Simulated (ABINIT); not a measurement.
# Beyond one shot: CaF2 (Fluorite), part 3 of 3

How far does self-consistency move the gap of CaF2 (Fluorite)?

ABINIT 10.8.3; PBE and many-body steps on it, plane waves. Known limits of the many-body steps: not at the basis limit; coarse k mesh.

So far. Step 10 (evGW, cycle 1): Against G0W0 in ABINIT (4×4×4 mesh, 118 bands, screening to 163.3 eV, Godby-Needs plasmon pole), the gap moves by +1.375 eV. Step 13 (evGW, cycle 2): Against the cycle before, the gap moves by +0.101 eV.

**15. Screening, 4×4×4 mesh, 118 bands, screening to 163.3 eV**

This step: RPA screening on PBE from quasiparticle energies, plane waves, norm-conserving pseudopotentials.

The input, run.abi:

```
acell 3*1.0 Angstrom
rprim 
  -0.000000000000 2.731000000000 2.731000000000
  2.731000000000 0.000000000000 2.731000000000
  2.731000000000 2.731000000000 -0.000000000000
ntypat 2
znucl 20 9
natom 3
typat 1 2 2
xred 
  0.000000000000 0.000000000000 0.000000000000
  0.250000000000 0.250000000000 0.250000000000
  0.750000000000 0.750000000000 0.750000000000
pp_dirpath "pseudos"
pseudos "Ca.upf, F.upf"
ecut 36
ngkpt 4 4 4
nshiftk 1
shiftk 0 0 0
kptopt 1
chksymbreak 0
istwfk *1
occopt 1
irdwfk 1
optdriver 3
nband 118
ecuteps 6
inclvkb 2
awtr 1
symchi 1
irdqps 1
gwcalctyp 10
nqptdm 7
qptdm 
  0.2500000000 0.0000000000 0.0000000000
  0.5000000000 0.0000000000 0.0000000000
  0.2500000000 0.2500000000 0.0000000000
  0.5000000000 0.2500000000 0.0000000000
  -0.2500000000 0.2500000000 0.0000000000
  0.5000000000 0.5000000000 0.0000000000
  -0.2500000000 0.5000000000 0.2500000000
indata_prefix "in"
outdata_prefix "out"
tmpdata_prefix "tmp"
```

The input, mrgscr.stdin:

```
2
merged
q0_SCR
out_SCR
1
```

Started as:

```
> OMP_NUM_THREADS=1 mpirun -n 8 abinit run.abi > log; mrgscr < mrgscr.stdin
```

Output:

```text
.Version 10.8.3 of ABINIT. v10.8.2 released Aug 2026.

 Symmetries : space group Fm -3 m (#225); Bravais cF (face-center cubic)
[... echo of the input left out ...]
== DATASET  1 ==================================================================
-   mpi_nproc: 8, omp_nthreads: 1 (-1 if OMP is not activated)

--- !DatasetInfo
iteration_state: {dtset: 1, }
dimensions: {natom: 3, nkpt: 8, mband: 118, nsppol: 1, nspinor: 1, nspden: 1, mpw: 2874, }
cutoff_energies: {ecut:  36.0, pawecutdg:  -1.0, }
[...]
q-point number  1        q = ( 0.250000, 0.000000, 0.000000) [r.l.u.]
--------------------------------------------------------------------------------
[... chi0 elements left out ...]
  Average fulfillment of the sum rule on Im[epsilon] for q-point    2 :     84.22  [%]

--------------------------------------------------------------------------------
  q-point number  2        q = ( 0.500000, 0.000000, 0.000000) [r.l.u.]
--------------------------------------------------------------------------------
[... chi0 elements left out ...]
  Average fulfillment of the sum rule on Im[epsilon] for q-point    3 :     77.97  [%]

 [... 5 further q-points ...]
```

Run time: 9.5 s. Hardware: 8 MPI ranks of Intel Xeon 6975P-C (Granite Rapids), shared host; peak memory 1.3 GiB.

Numbers from this step:

* plasma frequency: 28.50 eV
* plane waves in the screening matrix: 181

This screening reads the quasiparticle levels of the cycle before.

**16. evGW, cycle 3**

This step: evGW on PBE, plane waves, norm-conserving pseudopotentials.

run.abi: that of step 15 with these lines changed.

```diff
@@ -24,12 +24,10 @@
 irdwfk 1
-optdriver 3
+optdriver 4
 nband 118
-ecuteps 6
-inclvkb 2
-awtr 1
-symchi 1
-irdqps 1
 gwcalctyp 10
-nqptdm 7
-qptdm 
+ecutsigx 36
+symsigma 1
+nkptgw 8
+kptgw 
+  0.0000000000 0.0000000000 0.0000000000
   0.2500000000 0.0000000000 0.0000000000
@@ -41,2 +39,15 @@
   -0.2500000000 0.5000000000 0.2500000000
+bdgw 
+  7 18
+  7 18
+  7 18
+  7 18
+  7 18
+  7 18
+  7 18
+  7 18
+ecuteps 6
+irdscr 1
+ppmodel 1
+irdqps 1
 indata_prefix "in"
```

Started as:

```
> OMP_NUM_THREADS=1 mpirun -n 8 abinit run.abi > log
```

Output:

```text
.Version 10.8.3 of ABINIT. v10.8.2 released Aug 2026.

 Symmetries : space group Fm -3 m (#225); Bravais cF (face-center cubic)
[... echo of the input left out ...]
== DATASET  1 ==================================================================
-   mpi_nproc: 8, omp_nthreads: 1 (-1 if OMP is not activated)

--- !DatasetInfo
iteration_state: {dtset: 1, }
dimensions: {natom: 3, nkpt: 8, mband: 118, nsppol: 1, nspinor: 1, nspden: 1, mpw: 2874, }
cutoff_energies: {ecut:  36.0, pawecutdg:  -1.0, }
[...]
.  kptgw no:  3; Maximum DeltaE = (   0.004  -0.000) for band index:  5
[...]
.  kptgw no:  7; Maximum DeltaE = (   0.003  -0.000) for band index:  1
.  kptgw no:  8; Maximum DeltaE = (  -0.006   0.000) for band index: 12

== END DATASET(S) ==============================================================
================================================================================

 -outvars: echo values of variables after computation  --------
           etotal      0.0000000000E+00
            nband         118
             nkpt           8
          spgroup         225
 [... the other variables as echoed above ...]

 Calculation completed.
```

Run time: 38 s. Hardware: 8 MPI ranks; peak memory 1.9 GiB; 5.1 min of CPU time.

Numbers from this step:

| Quantity | Value |
| --- | --- |
| quasiparticle gap on the mesh | 11.75 eV |
| gap of the density functional on the mesh | 7.332 eV |
| k of the valence top | 0.5, 0.5, 0 |
| k of the conduction bottom | 0, 0, 0 |
| least direct quasiparticle gap on the computed points | 12.08 eV |

Against the cycle before, the gap moves by +0.011 eV.

**17. Screening, 4×4×4 mesh, 118 bands, screening to 163.3 eV**

This step: RPA screening on PBE, plane waves, norm-conserving pseudopotentials.

The input, run.abi:

```
acell 3*1.0 Angstrom
rprim 
  -0.000000000000 2.731000000000 2.731000000000
  2.731000000000 0.000000000000 2.731000000000
  2.731000000000 2.731000000000 -0.000000000000
ntypat 2
znucl 20 9
natom 3
typat 1 2 2
xred 
  0.000000000000 0.000000000000 0.000000000000
  0.250000000000 0.250000000000 0.250000000000
  0.750000000000 0.750000000000 0.750000000000
pp_dirpath "pseudos"
pseudos "Ca.upf, F.upf"
ecut 36
ngkpt 4 4 4
nshiftk 1
shiftk 0 0 0
kptopt 1
chksymbreak 0
istwfk *1
occopt 1
irdwfk 1
optdriver 3
nband 118
ecuteps 6
inclvkb 2
awtr 1
symchi 1
gwcalctyp 10
mbpt_sciss 5.764 eV
nqptdm 1
qptdm 
  0 0 0
indata_prefix "in"
outdata_prefix "out"
tmpdata_prefix "tmp"
```

Output:

```text
.Version 10.8.3 of ABINIT. v10.8.2 released Aug 2026.

 Symmetries : space group Fm -3 m (#225); Bravais cF (face-center cubic)
[... echo of the input left out ...]
== DATASET  1 ==================================================================
-   mpi_nproc: 8, omp_nthreads: 1 (-1 if OMP is not activated)

--- !DatasetInfo
iteration_state: {dtset: 1, }
dimensions: {natom: 3, nkpt: 8, mband: 118, nsppol: 1, nspinor: 1, nspden: 1, mpw: 2874, }
cutoff_energies: {ecut:  36.0, pawecutdg:  -1.0, }
[...]
[... chi0 elements left out ...]
 For q-point:  0.000010 0.000020 0.000030
  dielectric constant =   1.8656
  dielectric constant without local fields =   1.9877

  Average fulfillment of the sum rule on Im[epsilon] for q-point    1 :     74.53  [%]
[... wings left out ...]
== END DATASET(S) ==============================================================
================================================================================

 -outvars: echo values of variables after computation  --------
           etotal      0.0000000000E+00
            nband         118
             nkpt           8
          spgroup         225
 [... the other variables as echoed above ...]

 Calculation completed.
```

Wall time 3.1 s (8 MPI ranks); peak memory 1.4 GiB; 23 s of CPU time.

Numbers from this step:

```yaml
eps_infinity_with_local_fields_on_this_mesh_along_the_program_s_q_direction: 1.866
the_same_without_local_fields: 1.988
plasma_frequency: 28.50 eV
plane_waves_in_the_screening_matrix: 181
```

This screening uses the functional's bands under a rigid shift, the mean opening of the cycle before.

**18. Screening, 4×4×4 mesh, 118 bands, screening to 163.3 eV**

This step: RPA screening on PBE from quasiparticle energies, plane waves, norm-conserving pseudopotentials.

run.abi: that of step 17 with these lines changed.

```diff
@@ -30,7 +30,13 @@
 symchi 1
+irdqps 1
 gwcalctyp 10
-mbpt_sciss 5.764 eV
-nqptdm 1
+nqptdm 7
 qptdm 
-  0 0 0
+  0.2500000000 0.0000000000 0.0000000000
+  0.5000000000 0.0000000000 0.0000000000
+  0.2500000000 0.2500000000 0.0000000000
+  0.5000000000 0.2500000000 0.0000000000
+  -0.2500000000 0.2500000000 0.0000000000
+  0.5000000000 0.5000000000 0.0000000000
+  -0.2500000000 0.5000000000 0.2500000000
 indata_prefix "in"
```

mrgscr.stdin is that of step 15.

Started as:

```
> OMP_NUM_THREADS=1 mpirun -n 8 abinit run.abi > log; mrgscr < mrgscr.stdin
```

Output:

```text
.Version 10.8.3 of ABINIT. v10.8.2 released Aug 2026.

 Symmetries : space group Fm -3 m (#225); Bravais cF (face-center cubic)
[... echo of the input left out ...]
== DATASET  1 ==================================================================
-   mpi_nproc: 8, omp_nthreads: 1 (-1 if OMP is not activated)

--- !DatasetInfo
iteration_state: {dtset: 1, }
dimensions: {natom: 3, nkpt: 8, mband: 118, nsppol: 1, nspinor: 1, nspden: 1, mpw: 2874, }
cutoff_energies: {ecut:  36.0, pawecutdg:  -1.0, }
[...]
q-point number  1        q = ( 0.250000, 0.000000, 0.000000) [r.l.u.]
--------------------------------------------------------------------------------
[... chi0 elements left out ...]
  Average fulfillment of the sum rule on Im[epsilon] for q-point    2 :     84.24  [%]

--------------------------------------------------------------------------------
  q-point number  2        q = ( 0.500000, 0.000000, 0.000000) [r.l.u.]
--------------------------------------------------------------------------------
[... chi0 elements left out ...]
  Average fulfillment of the sum rule on Im[epsilon] for q-point    3 :     77.98  [%]

 [... 5 further q-points ...]
```

Elapsed: 9.8 s, on 8 MPI ranks; peak memory 1.2 GiB.

Numbers from this step:

```yaml
plasma_frequency: 28.50 eV
plane_waves_in_the_screening_matrix: 181
```

This screening reads the quasiparticle levels of the cycle before.

**19. evGW, cycle 4**

This step: evGW on PBE, plane waves, norm-conserving pseudopotentials.

run.abi: that of step 18 with these lines changed.

```diff
@@ -24,12 +24,10 @@
 irdwfk 1
-optdriver 3
+optdriver 4
 nband 118
-ecuteps 6
-inclvkb 2
-awtr 1
-symchi 1
-irdqps 1
 gwcalctyp 10
-nqptdm 7
-qptdm 
+ecutsigx 36
+symsigma 1
+nkptgw 8
+kptgw 
+  0.0000000000 0.0000000000 0.0000000000
   0.2500000000 0.0000000000 0.0000000000
@@ -41,2 +39,15 @@
   -0.2500000000 0.5000000000 0.2500000000
+bdgw 
+  7 18
+  7 18
+  7 18
+  7 18
+  7 18
+  7 18
+  7 18
+  7 18
+ecuteps 6
+irdscr 1
+ppmodel 1
+irdqps 1
 indata_prefix "in"
```

Started as:

```
> OMP_NUM_THREADS=1 mpirun -n 8 abinit run.abi > log
```

Output:

```text
.Version 10.8.3 of ABINIT. v10.8.2 released Aug 2026.

 Symmetries : space group Fm -3 m (#225); Bravais cF (face-center cubic)
[... echo of the input left out ...]
== DATASET  1 ==================================================================
-   mpi_nproc: 8, omp_nthreads: 1 (-1 if OMP is not activated)

--- !DatasetInfo
iteration_state: {dtset: 1, }
dimensions: {natom: 3, nkpt: 8, mband: 118, nsppol: 1, nspinor: 1, nspden: 1, mpw: 2874, }
cutoff_energies: {ecut:  36.0, pawecutdg:  -1.0, }
[...]
.  kptgw no:  3; Maximum DeltaE = (   0.000   0.000) for band index:  1
[...]
.  kptgw no:  7; Maximum DeltaE = (   0.000   0.000) for band index:  2
.  kptgw no:  8; Maximum DeltaE = (  -0.001  -0.000) for band index: 12

== END DATASET(S) ==============================================================
================================================================================

 -outvars: echo values of variables after computation  --------
           etotal      0.0000000000E+00
            nband         118
             nkpt           8
          spgroup         225
 [... the other variables as echoed above ...]

 Calculation completed.
```

Wall time 39 s (8 MPI ranks); peak memory 1.9 GiB.

Numbers from this step:

* quasiparticle gap on the mesh: 11.76 eV
* gap of the density functional on the mesh: 7.332 eV
* k of the valence top: 0.5, 0.5, 0
* k of the conduction bottom: 0, 0, 0
* least direct quasiparticle gap on the computed points: 12.08 eV

Against the cycle before, the gap moves by +0.001 eV.

**20. Side by side**

Times are wall times on 8 MPI ranks of Intel Xeon 6975P-C (Granite Rapids), shared host, good to a factor of about two. A run's time includes the screening step that it read.

```csv
run,mesh,bands,screening cutoff (eV),DFT gap (eV),gap on the mesh (eV),direct (eV),ε∞ used,time
G0W0,4×4×4,118,163.3,7.332,10.268,10.590,2.18,15 s
"evGW0, cycle 1",4×4×4,118,163.3,7.332,10.835,11.171,2.18,49 s
"evGW0, cycle 2",4×4×4,118,163.3,7.332,10.787,11.110,2.18,50 s
"evGW0, cycle 3",4×4×4,118,163.3,7.332,10.779,11.104,2.18,49 s
"evGW, cycle 1",4×4×4,118,163.3,7.332,11.643,11.970,1.91,52 s
"evGW, cycle 2",4×4×4,118,163.3,7.332,11.744,12.070,1.87,52 s
"evGW, cycle 3",4×4×4,118,163.3,7.332,11.755,12.082,1.87,51 s
"evGW, cycle 4",4×4×4,118,163.3,7.332,11.756,12.082,1.87,51 s
```

**21. What came out**

```json
{"G0W0": "10.268 eV", "evGW0, cycle 1": "10.835 eV", "evGW0, cycle 2": "10.787 eV", "evGW0, cycle 3": "10.779 eV", "evGW, cycle 1": "11.643 eV", "evGW, cycle 2": "11.744 eV", "evGW, cycle 3": "11.755 eV", "evGW, cycle 4": "11.756 eV", "known limits": "not at the basis limit; coarse k mesh"}
```

Only the bands that the input lists are updated; the others, empty or deep, keep the functional's energies or take a rigid shift. The evGW loop starts from the last levels of evGW0, so its cycles and time come on top of those. evGW0 ends at 10.78 eV, +0.51 eV from G0W0, after 3 cycles that took 1.9 min beside the first screening; the last moved the gap by 0.008 eV. evGW ends at 11.76 eV, +1.49 eV from G0W0, after 4 cycles that took 3.4 min beside the first screening; the last moved the gap by 0.001 eV. The first cycle of evGW0 takes the full correction, without the factor Z, so it overshoots the one-shot value. Bands and cutoff are finite, so the gap is not at the basis limit. The miss can reach some tenths of an eV and take either sign; the mesh is an error of its own. The 4×4×4 mesh is coarse for this cell, which bears on the long-range parts of exchange and screening. In the updated screening the q = 0 part is built from Kohn-Sham bands under a rigid shift, the other q from the quasiparticle levels.

[Paths, hosts, dates, memory and timing lines, banners, echoed tables and standing remarks are left out of the program output.]

[Logs are printed without paths, hosts, clocks, repeated set-up lines and the standing remarks that a program may print on its own settings, such as how far it seeks lower states.]

[Runs of the session that timed out or met a known fault of the program may be left out.]

[Hosts, paths, dates, database ids (printed as entryN), source tags and the programs' standing remarks are cut or masked in the printed files.]

[G0W0 gaps are taken among the corrected bands and points alone; a level outside them can change the order at an edge.]

[Where the unnamed code stands beside ABINIT at settings called matched, ABINIT's density can come from a denser mesh and the files from another edition; pairs whose starting gaps differed by over 0.03 eV were left out, so agreement reads better than it is.]
